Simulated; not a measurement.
# The vacancy V_S in GeS (Pnma) at charge +1

Wanted: the geometry of V_S at charge +1 in GeS (Pnma), and the states that it brings. We take a cell of 96 host atoms with 1 S taken out.

Method: plane-wave PAW DFT, PBE and PBE0; relaxation and single points of a defect supercell at fixed charge in a uniform background.

Most raw output is cut from this account.

In doubt: a hybrid run on one k-point (steps 4, 5), which bears on gaps, levels and energies.

### 1. The starting structure

The cell holds 95 atoms: 48 Ge and 47 S. Cell: a = 21.586 Å, b = 13.046 Å, c = 13.379 Å, α = 90.0°, β = 90.0°, γ = 34.2°. It derives from GeS (space group Pnma). Nearest the centre at fractional (0.486, 0.375, 0.499): Ge24 at 2.46 Å, Ge70 at 2.46 Å, Ge20 at 2.46 Å, Ge39 at 3.40 Å, Ge86 at 3.40 Å, Ge68 at 3.43 Å, S16 at 3.57 Å, S62 at 3.57 Å. The cell carries charge +1.

The host's dielectric constants go in as inputs: (11.50, 12.07, 11.45) for the electrons alone, (17.86, 22.88, 18.74) with the ions, computed on the host (DFPT, PBEsol).

The cell's shortest repeat is 13.0 Å.

The run is spin-polarised, with the moment locked to 1 μB.

### 2. Relaxing the atoms, PBE

Each atom starts 0.03 Å or so off its site in a random direction: a symmetric start keeps its symmetry, and would miss off-centre moves and Jahn–Teller distortions. Forces are taken at the zone centre alone. The cell holds 1 electron fewer than the neutral one, with a uniform background that keeps it neutral on the whole. The electron count is odd, so at least one spin is unpaired; this run locks the moment at 1 μB.

File qp1_M1.relax/input.yaml:

```yaml
crystal:
  lattice:
    - [10.79301403, 0.0, 0.0]
    - [10.79301403, 7.32919825, 0.0]
    - [0.0, 0.0, 4.45974435]
  atoms:
    - { symbol: Ge, position: [0.248897, 0.625, 0.364721] }
    - { symbol: Ge, position: [0.748897, 0.125, 0.364721] }
    - { symbol: Ge, position: [0.251103, 0.875, 0.635279] }
    - { symbol: Ge, position: [0.751103, 0.375, 0.635279] }
    - { symbol: Ge, position: [0.251103, 0.375, 0.864721] }
    - { symbol: Ge, position: [0.751103, 0.875, 0.864721] }
    - { symbol: Ge, position: [0.248897, 0.125, 0.135279] }
    - { symbol: Ge, position: [0.748897, 0.625, 0.135279] }
    - { symbol: S, position: [0.028012, 0.625, 0.50287] }
    - { symbol: S, position: [0.528012, 0.125, 0.50287] }
    - { symbol: S, position: [0.471988, 0.875, 0.49713] }
    - { symbol: S, position: [0.971988, 0.375, 0.49713] }
    - { symbol: S, position: [0.471988, 0.375, 0.00287] }
    - { symbol: S, position: [0.971988, 0.875, 0.00287] }
    - { symbol: S, position: [0.028012, 0.125, 0.99713] }
    - { symbol: S, position: [0.528012, 0.625, 0.99713] }
  supercell: [2, 1, 3]
  defects: [{ vacancy: 27 }]
total_charge: 1
basis:
  ecutwfc: 420
  xc_grid: 2
hamiltonian:
  xc: pbe
kpoints:
  mp_grid: { grid: [1, 1, 1] }
magnetization:
  spin_polarized: true
  initial_magnetization: 1
  spin_locking: { lock_magnetization: hard }
scf:
  occupations: { method: fixed }
  max_iter: 100
output:
  forces: true
  charged_corrections:
    epsilon: [11.5, 12.07, 11.45]
    static_epsilon: [17.86, 22.88, 18.74]
    defect_position: [0.485085, 0.375, 0.495071]
relax:
  f_tol: 0.02
  max_steps: 60
  random_displacement: { amplitude: 0.03, seed: 2330 }
checkpoint:
  write: "../qp1_M1.relax.run"
  compress: false
  write_wavefunctions: true
  write_every: 100000
```

The run is started by

```
> dft run input.yaml --threads 32 --pin off --max-ram 131891MiB --backend cuda --events-out ev --progress --plain --runs-dir out
```

It took 12 s on 1 × NVIDIA GB200 with 32 threads of Arm Neoverse V2, shared host; peak memory 2.7 GiB; 47 s of CPU time.

The steps of the relaxation:

```csv
step,energy less that of the first step (eV),largest force component (eV/Å)
1,0.0000,0.5022
2,-0.3024,0.2347
3,-0.4157,0.1258
4,-0.4309,0.1679
5,-0.4744,0.1204
6,-0.5095,0.1045
7,-0.5248,0.0618
8,-0.5293,0.0365
9,-0.5306,0.0088
10,-0.5306,0.0088
```

The atoms that moved most (Å, from the sites as typed, ahead of the random displacement, the mean shift of all atoms taken out):

```csv
atom,dx,dy,dz,length
Ge20,-0.738,0.000,0.364,0.823
Ge70,-0.058,0.130,-0.046,0.149
Ge24,-0.058,-0.130,-0.046,0.149
S27,0.006,-0.126,-0.047,0.135
S74,0.006,0.126,-0.047,0.135
Ge32,0.031,0.076,0.063,0.104
Ge33,0.031,-0.076,0.063,0.103
S44,0.075,0.000,0.063,0.098
```

The largest force component ends at 0.0088 eV/Å, within the tolerance of 0.02 eV/Å. The energy fell by 0.53 eV, counted from the randomly displaced start.

Neighbours of the ideal centre at the end:

```
atom  distance (Å)
Ge70         2.388
Ge24         2.391
Ge20         3.273
Ge86         3.376
Ge39         3.378
Ge68         3.513
 S74         3.537
 S27         3.540
 S62         3.555
 S16         3.557
```

### 3. Single point on the relaxed structure

This run also reports how far each state near the gap is spread, and the spin density at the nuclei.

File qp1_M1.semi/input.yaml:

```yaml
crystal:
  checkpoint: "../qp1_M1.relax.run"
  host: checkpoint
total_charge: 1
basis:
  ecutwfc: 420
  xc_grid: 2
hamiltonian:
  xc: pbe
kpoints:
  mp_grid: { grid: [1, 1, 1] }
magnetization:
  spin_polarized: true
  initial_magnetization: 1
  spin_locking: { lock_magnetization: hard }
scf:
  occupations: { method: fixed }
  max_iter: 100
output:
  forces: true
  charged_corrections:
    epsilon: [11.5, 12.07, 11.45]
    static_epsilon: [17.86, 22.88, 18.74]
    defect_position: [0.485085, 0.375, 0.495071]
  eigenvalues: true
  eigenstates: { localisation: true }
  efg: {}
checkpoint:
  read: "../qp1_M1.relax.run"
  write: "../qp1_M1.semi.run"
  compress: false
  write_wavefunctions: false
  write_every: 100000
```

Wall time 5.2 s (1 × NVIDIA GB200 with 32 threads); peak memory 2.6 GiB.

States next to the filling edge at the first k-point, on the run's own zero (eigenstates.tsv). The participation number counts the atoms that a state is spread over, of 95; bands count from 0.

```
spin  band  energy (eV)  occupation  participation  largest share on  share
down   470        6.105        1.00           55.5               S74   0.03
down   471        6.107        1.00           59.0               S94   0.03
down   472        6.118        1.00           57.6                S9   0.03
down   473        6.308        1.00           56.5               S92   0.04
down   474        6.440        1.00           62.4               S14   0.03
down   475        6.527        1.00           75.8               S60   0.02
down   476        7.420        0.00           10.0              Ge24   0.22
down   477        7.847        0.00           83.1               Ge6   0.02
down   478        7.933        0.00           72.9              Ge24   0.04
down   479        8.055        0.00           74.5              Ge32   0.03
down   480        8.087        0.00           60.5              Ge20   0.05
  up   471        6.104        1.00           58.5               S94   0.03
  up   472        6.111        1.00           56.9                S9   0.04
  up   473        6.280        1.00           55.7               S92   0.04
  up   474        6.435        1.00           62.4               S25   0.03
  up   475        6.522        1.00           75.5               S60   0.02
  up   476        7.084        1.00            9.9              Ge70   0.22
  up   477        7.838        0.00           83.2              Ge53   0.02
  up   478        7.856        0.00           29.7              Ge24   0.11
  up   479        8.043        0.00           71.6              Ge32   0.03
  up   480        8.072        0.00           62.0              Ge20   0.05
  up   481        8.146        0.00           38.3              Ge24   0.09
```

Under PBE at the zone centre alone, the highest filled state is spin up, spread over 10 of 95 atoms, and the lowest empty one, 0.34 eV above it, is spin down, spread over 10 of 95 atoms.

The largest moments in the atoms' spheres: Ge70 0.09, Ge24 0.09, Ge3 0.01, Ge50 0.01, S74 0.01, S27 0.01 μB.

Isotropic hyperfine couplings from the contact spin densities (Fermi contact term with core polarisation, no dipolar part), the largest:

```
atom  isotope  distance from the centre (Å)  contact spin density (e/Å³)  A (MHz)
Ge53     73Ge                          5.50                         1.55    -35.9
 Ge6     73Ge                          5.50                         1.55    -35.8
Ge48     73Ge                          7.85                        0.470    -10.9
Ge49     73Ge                          7.85                        0.470    -10.9
 S11      33S                          5.75                        0.200     10.2
 S58      33S                          5.75                        0.200     10.2
Ge36     73Ge                          9.87                        0.417     -9.7
  S9      33S                          7.77                        0.163      8.3
 S10      33S                          7.77                        0.163      8.3
Ge33     73Ge                          6.70                        0.357     -8.3
```

### 4. Relaxation, PBE0

A change of functional changes the forces, most of all where a carrier localises, so the structure is relaxed again under PBE0.

File qp1_M1.hrelax/input.yaml:

```yaml
crystal:
  checkpoint: "../qp1_M1.relax.run"
  host: checkpoint
total_charge: 1
basis:
  ecutwfc: 420
  xc_grid: 2
hamiltonian:
  xc: pbe0
kpoints:
  mp_grid: { grid: [1, 1, 1] }
magnetization:
  spin_polarized: true
  initial_magnetization: 1
  spin_locking: { lock_magnetization: hard }
scf:
  occupations: { method: fixed }
  max_iter: 100
output:
  forces: true
  charged_corrections:
    epsilon: [11.5, 12.07, 11.45]
    static_epsilon: [17.86, 22.88, 18.74]
    defect_position: [0.485085, 0.375, 0.495071]
relax:
  f_tol: 0.03
  max_steps: 40
  escape_saddle: false
checkpoint:
  read: "../qp1_M1.relax.run"
  write: "../qp1_M1.hrelax.run"
  compress: false
  write_wavefunctions: true
  write_every: 100000
```

Run time: 95 s. Hardware: 1 × NVIDIA GB200 with 32 threads; peak memory 3.8 GiB.

Step by step:

```
step  energy less that of the first step (eV)  largest force component (eV/Å)
   1                                   0.0000                          0.2367
   2                                  -0.2953                          0.1037
   3                                  -0.3167                          0.1006
   4                                  -0.0368                          1.0517
   5                                  -0.3456                          0.0377
   6                                  -0.3472                          0.0154
```

Relaxation step 4 was tried and not accepted.

The atoms that moved most (Å):

```csv
atom,dx,dy,dz,length
Ge21,0.073,0.000,0.028,0.078
S43,-0.046,0.000,-0.053,0.070
S89,0.047,0.001,0.045,0.065
S88,0.047,-0.001,0.044,0.064
S25,0.039,-0.004,0.048,0.062
S26,0.039,0.005,0.048,0.062
S27,-0.053,0.020,-0.025,0.062
S72,0.044,0.004,0.043,0.062
```

The largest force component ends at 0.0154 eV/Å, within the tolerance of 0.03 eV/Å. The energy fell by 0.35 eV.

Neighbours of the ideal centre at the end:

```
atom  distance (Å)
Ge70         2.357
Ge24         2.360
Ge20         3.280
Ge86         3.355
Ge39         3.357
Ge68         3.537
 S74         3.558
 S27         3.561
 S62         3.578
 S16         3.580
```

### 5. Single point on the relaxed structure

File qp1_M1.hyb/input.yaml:

```yaml
crystal:
  checkpoint: "../qp1_M1.hrelax.run"
  host: checkpoint
total_charge: 1
basis:
  ecutwfc: 420
  xc_grid: 2
hamiltonian:
  xc: pbe0
kpoints:
  mp_grid: { grid: [1, 1, 1] }
magnetization:
  spin_polarized: true
  initial_magnetization: 1
  spin_locking: { lock_magnetization: hard }
scf:
  occupations: { method: fixed }
  max_iter: 100
output:
  forces: true
  charged_corrections:
    epsilon: [11.5, 12.07, 11.45]
    static_epsilon: [17.86, 22.88, 18.74]
    defect_position: [0.485085, 0.375, 0.495071]
  eigenvalues: true
  eigenstates: { localisation: true }
  efg: {}
checkpoint:
  read: "../qp1_M1.hrelax.run"
  write: "../qp1_M1.hyb.run"
  compress: false
  write_wavefunctions: true
  write_every: 100000
```

Wall time 23 s (1 × NVIDIA GB200 with 32 threads); peak memory 4 GiB; 4.2 min of CPU time.

Under PBE0 at the zone centre alone, the highest filled state is spin up, spread over 9 of 95 atoms, and the lowest empty one, 1.51 eV above it, is spin down, spread over 9 of 95 atoms.

The largest moments in the atoms' spheres: Ge70 0.10, Ge24 0.10, Ge50 0.01, Ge3 0.01, Ge53 0.01, Ge6 0.01 μB.

Contact couplings A = (2/3) μ0 ge μB gN μN ρs / (2S h), for each element's most abundant magnetic isotope:

```
atom  isotope  distance from the centre (Å)  contact spin density (e/Å³)  A (MHz)
Ge53     73Ge                          5.51                         1.55    -36.0
 Ge6     73Ge                          5.51                         1.55    -36.0
Ge48     73Ge                          7.83                        0.467    -10.8
Ge49     73Ge                          7.83                        0.467    -10.8
 S11      33S                          5.79                        0.151      7.7
```

From the caveats of place-levels on the PBE0 run of this state at the zone centre alone, each cut to its opening words:

- charge +1 (1 μB): its energy less the host's errs by more the larger the cell: their exchange is not summed between the same points
- charge +1 (1 μB): how wide its charge is, is not read beside other atoms or cores, and a band state would take no correction
- charge +1 (1 μB): its only k-point is the zone centre, where a defect's energies can be off by tenths of an eV or more
- charge +1 (1 μB): its sublattices stand up to 0.0673 Å off the host's, which by the two runs' forces adds about -0.38 eV to its energy against the host's, and moves the band [...]
- charge +1 (1 μB): its displacements don't fall off away from the defect: farther atoms stand 0.056 Å off the host's places
- charge +1 (1 μB): flagged: stability check not made

### 6. Results

| Item | Value |
| --- | --- |
| charge | +1 |
| total moment | 1.00 μB, locked in the input |
| energy gained in the first finished relaxation of this state as set up | 0.53 eV, from the randomly displaced start |
| largest displacement from the ideal sites (PBE0) | 0.85 Å, counted against the far atoms |
| atoms nearest to the centre (PBE0) | Ge 2.36, Ge 2.36, Ge 3.28, Ge 3.36, Ge 3.36, Ge 3.54, S 3.56, S 3.56, S 3.58, S 3.58 Å |
| highest filled state at the first k-point (PBE, zone centre alone) | spin up, spread over 10 of 95 atoms |
| lowest empty state at the first k-point (PBE, zone centre alone) | 0.34 eV above it, spin down, spread over 10 of 95 atoms |
| largest moment in an atom's sphere (PBE, zone centre alone) | 0.09 μB on Ge70, 2.4 Å from the centre; 1 other comes within a tenth of that |
| largest contact hyperfine coupling (PBE, zone centre alone) | -36 MHz (73Ge, Ge53) |
| highest filled state at the first k-point (PBE0, zone centre alone) | spin up, spread over 9 of 95 atoms |
| lowest empty state at the first k-point (PBE0, zone centre alone) | 1.51 eV above it, spin down, spread over 9 of 95 atoms |
| largest moment in an atom's sphere (PBE0, zone centre alone) | 0.10 μB on Ge70, 2.4 Å from the centre; 1 other comes within a tenth of that |
| largest contact hyperfine coupling (PBE0, zone centre alone) | -36 MHz (73Ge, Ge53) |

At charge +1 the cell relaxes by 0.53 eV from its start (a figure that depends in part on that start) in its first finished relaxation; after the last one (PBE0) atoms stand up to 0.85 Å from the ideal sites; at the first k-point (PBE, zone centre alone) the highest filled state is spread over 10 of 95 atoms and the lowest empty one lies 0.34 eV above it. place-levels (PBE0) holds charge +1 at 1 μB, and puts (+2/+1) at 1.37 eV (no change of the lowest state) and (+1/0) at 1.01 eV (no change of the lowest state) above the valence top, with a gap of 2.48 eV. The energy fell by 0.531 eV from the randomly displaced start; against the sites as typed, Ge20 ends farthest off, by 0.82 Å, once the mean shift is taken out. Under PBE0, from the first step to the last the energy fell by 0.347 eV, and the largest move was 0.08 Å (Ge21). Keep in mind (PBE0 results): sampling at the zone centre alone can move energies of charged and open-shell states by tenths of an eV or more in cells of this size.

[Logs are printed without paths, hosts, clocks, repeated set-up lines and the standing remarks that a program may print on its own settings, such as how far it seeks lower states.]

[Hosts, paths, dates, database ids (printed as entryN), source tags and the programs' standing remarks are cut or masked in the printed files.]

[A defect's name tells the site on which it was built; relaxed atoms can leave that site.]

[For some hosts the program warned that the k-mesh of the response run may be too coarse for force constants and the static dielectric constant; such warnings are not shown here.]
